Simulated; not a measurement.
# Angle-resolved view of bilayer T-SnO2, part 3 of 3

Wanted: the bands by layer, the work function or ionisation potential, and valence spectra of bilayer T-SnO2.

DFT, PBEsol, plane-wave PAW, default files, scalar-relativistic (the session's first sound run).

So far, gap on the k-mesh (eV): step 3 (relaxation) 2.11; step 4 (layer-resolved bands, DOS and potential) 2.11.

### 5. With spin–orbit coupling

This step: DFT, PBEsol, plane-wave PAW, default files, with spin-orbit coupling.

Spin–orbit coupling splits and shifts levels of heavy atoms, so the bands are solved again with spinors.

The input, input.yaml:

```yaml
crystal:
  lattice:
    - [3.2341861503, 0.0, 0.0]
    - [-1.6170930752, 2.8008873667, 0.0]
    - [0.0, 0.0, 21.8313392589]
  atoms:
    - { symbol: O, position: [0.6666666667, 0.3333333333, 0.6393103293] }
    - { symbol: Sn, position: [0.0, 1.0, 0.5941898552] }
    - { symbol: O, position: [0.3333333333, 0.6666666667, 0.5498452926] }
    - { symbol: O, position: [0.0, 0.0, 0.4501547074] }
    - { symbol: Sn, position: [0.3333333333, 0.6666666667, 0.4058101448] }
    - { symbol: O, position: [0.6666666667, 0.3333333333, 0.3606896707] }
kpoints:
  mp_grid: { grid: [12, 12, 1] }
  band_path:
    path:
      - [0.3333333333333, 0.3333333333333, 0.0]
      - [0.0, 0.0, 0.0]
      - [0.5, 0.0, 0.0]
      - [0.3333333333333, 0.3333333333333, 0.0]
    npoints: 20
scf:
  occupations: { method: fermi_dirac, width: 0.02 }
  n_extra_bands: 16
hamiltonian:
  xc: pbesol
  pseudopotentials: { kind: paw_fr }
output:
  forces: true
  write_potential: true
  volumetric_format: []
  fatbands: true
magnetization:
  noncollinear: true
  spin_orbit: true
```

Run with:

```sh
> dft run input.yaml --threads 2 --pin off --max-ram 4096MiB --backend cpu --events-out ev --progress --plain --runs-dir out
```

Numbers of over 12 decimals in the logs are rounded to 6 here.

What it wrote:

```text
[...]
non-collinear run that drives no moment, with spin-orbit: no starting moment large enough to seed its density (crystal.atoms[].spin), no starting occupations that ask for one, no magnetisation constraint and no magnetic field, so the semilocal B_xc is pinned to zero
Crystal: 6 atoms, lattice volume = 197.761 Å³
Basis set: ecut = 420 eV, 3949 PW (Γ), exchange–correlation on 48×48×300 points (8 copies of the dense FFT grid, shifted against one another)
Bands: 68, of which v1, the nominal top of the filled ones, is band 52 counted from 1 (51 counted from 0)
Symmetry: 12 space group operations + 12 with time reversal
[...]
k-points: 19 of 144
Projection manifold: j_resolved (fully-relativistic pseudo-atomic orbitals)
[...]
SCF iter   1: F=—  HF=-14151.387133 eV  |F-HF|=—  |Δ(HF+E_count)|=         —  Δρ=9.28e-2  dr2=1.80e1  dr2_m=0.00e0 (ungated)  ethr=3.10e-3  |M|=0.00e0 ∫|m|=0.00e0 μB  |m|>n=0.0e0 m-floor=0.0e0 τ_xc=0.0e0  β_m=0.30  ⟨swp⟩=8.6  Hψ=3897  notcnv=0  defer=66
[...]
SCF iter   9: F=-14146.157251 eV  HF=-14146.157251 eV  |F-HF|=3.03e-8  |Δ(HF+E_count)|=   3.47e-8  Δρ=7.31e-6  dr2=5.22e-8  dr2_m=0.00e0 (ungated)  ethr=1.92e-10  |M|=0.00e0 ∫|m|=0.00e0 μB  |m|>n=0.0e0 m-floor=0.0e0 τ_xc=0.0e0  ⟨swp⟩=27.1  Hψ=7649  notcnv=0
SCF 1 converged in 9 iterations: F = -14146.157251 eV  dr2 = 5.22e-8
[...]
SCF converged after 9 iterations
Magnetization: |M| = 0.0000 μB,  M = (+0.0000, +0.0000, +0.0000) μB
Absolute magnetization: 0.0000 μB (∫|m|)
  site 0: m = (+0.0000, +0.0000, +0.0000) μB, |m| = 0.0000 μB  (R = 0.87 Å)
  site 1: m = (+0.0000, +0.0000, +0.0000) μB, |m| = 0.0000 μB  (R = 0.87 Å)
  site 2: m = (+0.0000, +0.0000, +0.0000) μB, |m| = 0.0000 μB  (R = 0.87 Å)
  site 3: m = (+0.0000, +0.0000, +0.0000) μB, |m| = 0.0000 μB  (R = 0.87 Å)
  site 4: m = (+0.0000, +0.0000, +0.0000) μB, |m| = 0.0000 μB  (R = 0.87 Å)
  site 5: m = (+0.0000, +0.0000, +0.0000) μB, |m| = 0.0000 μB  (R = 0.87 Å)
Free energy (F): -14146.157251 eV
[...]
Internal energy: -14146.157251 eV  (E = F + TS)
E sigma→0 (E₀):  -14146.157251 eV
Fermi energy:    -0.831271 eV
[...]
--- Forces (eV/Å), atoms counted from 1 ---
  atom   1  O      0.00000000    -0.00000000     0.01923015
  atom   2  Sn     0.00000000     0.00000000     0.06801648
  atom   3  O      0.00000000     0.00000000     0.01236962
  atom   4  O      0.00000000    -0.00000000    -0.01236962
  atom   5  Sn    -0.00000000    -0.00000000    -0.06801648
  atom   6  O     -0.00000000     0.00000000    -0.01923015
  max |Σ_I F_I| component: 3.02e-17 eV/Å
--- Band table (eV; the first three rows and the last of 19) ---
  k-point 0: bands = [... 48 lower, -2.8542, -2.8542, -2.2341, -2.2341, 0.1918, 0.1918, 1.2884, 1.2884, ... 12 higher]
  k-point 1: bands = [... 48 lower, -2.6507, -2.6507, -2.1028, -2.1028, 0.6018, 0.6018, 1.5158, 1.5158, ... 12 higher]
  k-point 2: bands = [... 48 lower, -2.4658, -2.4658, -1.9902, -1.9902, 1.4939, 1.4939, 2.0852, 2.0852, ... 12 higher]
  k-point 18: bands = [... 48 lower, -2.2462, -2.2462, -2.0568, -2.0568, 4.2351, 4.2351, 4.2352, 4.2352, ... 12 higher]
```

Elapsed: 4.5 min, on 2 threads of AMD EPYC 7R43, shared host; peak memory 1.2 GiB.

Numbers from this step:

- free energy: -14146.1573 eV
- Fermi energy: -0.8313 eV
- gap on the k-mesh: 2.115 eV
- gap on the path: 2.115 eV
- least direct gap on the path: 2.426 eV
- valence top on path: 0 eV
- upper vacuum level less the lowest empty level (Kohn–Sham affinity): 6.040 eV

Electronic bands along the path, in eV, zero at the valence-band maximum; v1 is the highest filled band, c1 the lowest empty one:

```csv
point,v4,v3,v2,v1,c1,c2
K,-0.32,-0.32,-0.13,-0.13,6.16,6.16
halfway,-0.36,-0.36,0.00,0.00,4.79,4.79
Γ,-0.93,-0.93,-0.31,-0.31,2.12,2.12
halfway,-0.45,-0.45,-0.06,-0.06,4.34,4.34
M,-0.43,-0.43,-0.04,-0.04,5.11,5.11
halfway,-0.24,-0.24,-0.03,-0.03,5.65,5.65
K,-0.32,-0.32,-0.13,-0.13,6.16,6.16
```

Side by side:

```csv
quantity,this run,base run,difference
"ionisation potential, upper face (eV)",8.1554,8.1551,3.0e-4
upper vacuum level less the lowest empty level (Kohn–Sham affinity) (eV),6.0404,6.0446,-0.00420
gap on the k-mesh (eV),2.1150,2.1106,0.00442
```

On this path the gap is indirect, 2.12 eV, with the valence top between K and Γ and the conduction bottom at Γ. The least direct gap is 2.43 eV.

### 6. Spin texture

Spinor states on a small grid round the zone centre. With an inversion centre and no moments every level is a pair of opposite spins, so no net spin is expected.

input.yaml, as its differences from that of step 5:

```diff
@@ -16,7 +16,12 @@
     path:
-      - [0.3333333333333, 0.3333333333333, 0.0]
-      - [0.0, 0.0, 0.0]
-      - [0.5, 0.0, 0.0]
-      - [0.3333333333333, 0.3333333333333, 0.0]
-    npoints: 20
+      - [-0.2058947, -0.0753627, 0.0]
+      - [-0.154421, -0.1010995, 0.0]
+      - [-0.1029473, -0.1268364, 0.0]
+      - [-0.0514737, -0.1525732, 0.0]
+      - [0.0, -0.17831, 0.0]
+      - [0.0514737, -0.2040469, 0.0]
+      # [... 73 more points ...]
+      - [0.154421, 0.1010995, 0.0]
+      - [0.2058947, 0.0753627, 0.0]
+    npoints: 1
 scf:
```

What it wrote:

```text
[...]
Crystal: 6 atoms, lattice volume = 197.761 Å³
Basis set: ecut = 420 eV, 3949 PW (Γ), exchange–correlation on 48×48×300 points (8 copies of the dense FFT grid, shifted against one another)
Bands: 68, of which v1, the nominal top of the filled ones, is band 52 counted from 1 (51 counted from 0)
Symmetry: 12 space group operations + 12 with time reversal
[...]
k-points: 19 of 144
Projection manifold: j_resolved (fully-relativistic pseudo-atomic orbitals)
[...]
SCF iter   1: F=—  HF=-14151.387133 eV  |F-HF|=—  |Δ(HF+E_count)|=         —  Δρ=9.28e-2  dr2=1.80e1  dr2_m=0.00e0 (ungated)  ethr=3.10e-3  |M|=0.00e0 ∫|m|=0.00e0 μB  |m|>n=0.0e0 m-floor=0.0e0 τ_xc=0.0e0  β_m=0.30  ⟨swp⟩=8.6  Hψ=3897  notcnv=0  defer=66
[...]
SCF iter   9: F=-14146.157251 eV  HF=-14146.157251 eV  |F-HF|=3.03e-8  |Δ(HF+E_count)|=   3.47e-8  Δρ=7.31e-6  dr2=5.22e-8  dr2_m=0.00e0 (ungated)  ethr=1.92e-10  |M|=0.00e0 ∫|m|=0.00e0 μB  |m|>n=0.0e0 m-floor=0.0e0 τ_xc=0.0e0  ⟨swp⟩=27.1  Hψ=7649  notcnv=0
SCF 1 converged in 9 iterations: F = -14146.157251 eV  dr2 = 5.22e-8
[...]
SCF converged after 9 iterations
Magnetization: |M| = 0.0000 μB,  M = (+0.0000, +0.0000, +0.0000) μB
Absolute magnetization: 0.0000 μB (∫|m|)
  site 0: m = (+0.0000, +0.0000, +0.0000) μB, |m| = 0.0000 μB  (R = 0.87 Å)
  site 1: m = (+0.0000, +0.0000, +0.0000) μB, |m| = 0.0000 μB  (R = 0.87 Å)
  site 2: m = (+0.0000, +0.0000, +0.0000) μB, |m| = 0.0000 μB  (R = 0.87 Å)
  site 3: m = (+0.0000, +0.0000, +0.0000) μB, |m| = 0.0000 μB  (R = 0.87 Å)
  site 4: m = (+0.0000, +0.0000, +0.0000) μB, |m| = 0.0000 μB  (R = 0.87 Å)
  site 5: m = (+0.0000, +0.0000, +0.0000) μB, |m| = 0.0000 μB  (R = 0.87 Å)
Free energy (F): -14146.157251 eV
[...]
Internal energy: -14146.157251 eV  (E = F + TS)
E sigma→0 (E₀):  -14146.157251 eV
Fermi energy:    -0.831271 eV
[...]
--- Forces (eV/Å), atoms counted from 1 ---
  atom   1  O      0.00000000    -0.00000000     0.01923015
  atom   2  Sn     0.00000000     0.00000000     0.06801648
  atom   3  O      0.00000000     0.00000000     0.01236962
  atom   4  O      0.00000000    -0.00000000    -0.01236962
  atom   5  Sn    -0.00000000    -0.00000000    -0.06801648
  atom   6  O     -0.00000000     0.00000000    -0.01923015
  max |Σ_I F_I| component: 3.02e-17 eV/Å
--- Band table (eV; the first three rows and the last of 19) ---
  k-point 0: bands = [... 48 lower, -2.8542, -2.8542, -2.2341, -2.2341, 0.1918, 0.1918, 1.2884, 1.2884, ... 12 higher]
  k-point 1: bands = [... 48 lower, -2.6507, -2.6507, -2.1028, -2.1028, 0.6018, 0.6018, 1.5158, 1.5158, ... 12 higher]
  k-point 2: bands = [... 48 lower, -2.4658, -2.4658, -1.9902, -1.9902, 1.4939, 1.4939, 2.0852, 2.0852, ... 12 higher]
  k-point 18: bands = [... 48 lower, -2.2462, -2.2462, -2.0568, -2.0568, 4.2351, 4.2351, 4.2352, 4.2352, ... 12 higher]
```

Elapsed: 5.8 min, on 2 threads; peak memory 1.4 GiB.

The spin that the program lists for each member of a degenerate pair is arbitrary, and the pair's sum vanishes, so no texture is drawn.

### 7. Summary of results

```yaml
ionisation_potential: 8.16 eV
electron_affinity_kohn_sham: 6.04 eV
```

**Reading.** The valence top of bilayer T-SnO2 lies 8.16 eV below the vacuum and the lowest empty level 6.04 eV without spin–orbit coupling (8.16 and 6.04 eV with it). The gap on the path is indirect, from a point between K and Γ to Γ; with spin–orbit coupling it is indirect, from a point between K and Γ to Γ, 2.12 eV. The scalar-relativistic gap is 0.24 eV wider than in the crystal as given, the usual direction, since the bands that disperse along the stacking narrow in few sheets; relaxation of the sheet may add to it. At 1486.7 eV the valence spectrum has its highest listed peaks within 13 eV at 0.6 eV (mixed, O 2p leading), 4.0 eV (mixed, Sn 5p leading) and 6.3 eV (Sn 5s), and the deeper Sn 4d line at 19.7 eV is higher still (without the spin–orbit splitting that a measurement shows). The shell named is the one with most of the intensity, cross sections included, not always the one with most states there. With spin-orbit coupling on, the ionisation potential stays within 0.02 eV. The structure comes from a computed Materials Project entry, not from a measurement. The in-plane lattice is the parent's, not this functional's own, and band edges are sensitive to such strain. Semilocal functionals put filled localised shells such as Sn 4d too near the top of the filled states. The affinity uses the Kohn–Sham gap, which is too small, so the true affinity is lower and the true ionisation potential usually higher.

[Logs are printed without paths, hosts, clocks, repeated set-up lines and the standing remarks that a program may print on its own settings, such as how far it seeks lower states.]

[Hosts, paths, dates, database ids (printed as entryN), source tags and the programs' standing remarks are cut or masked in the printed files.]

[Maps of the electrostatic potential energy from the program leave out the sawtooth potential of an applied field or a dipole correction, so their vacuum need not be flat; work functions include it.]
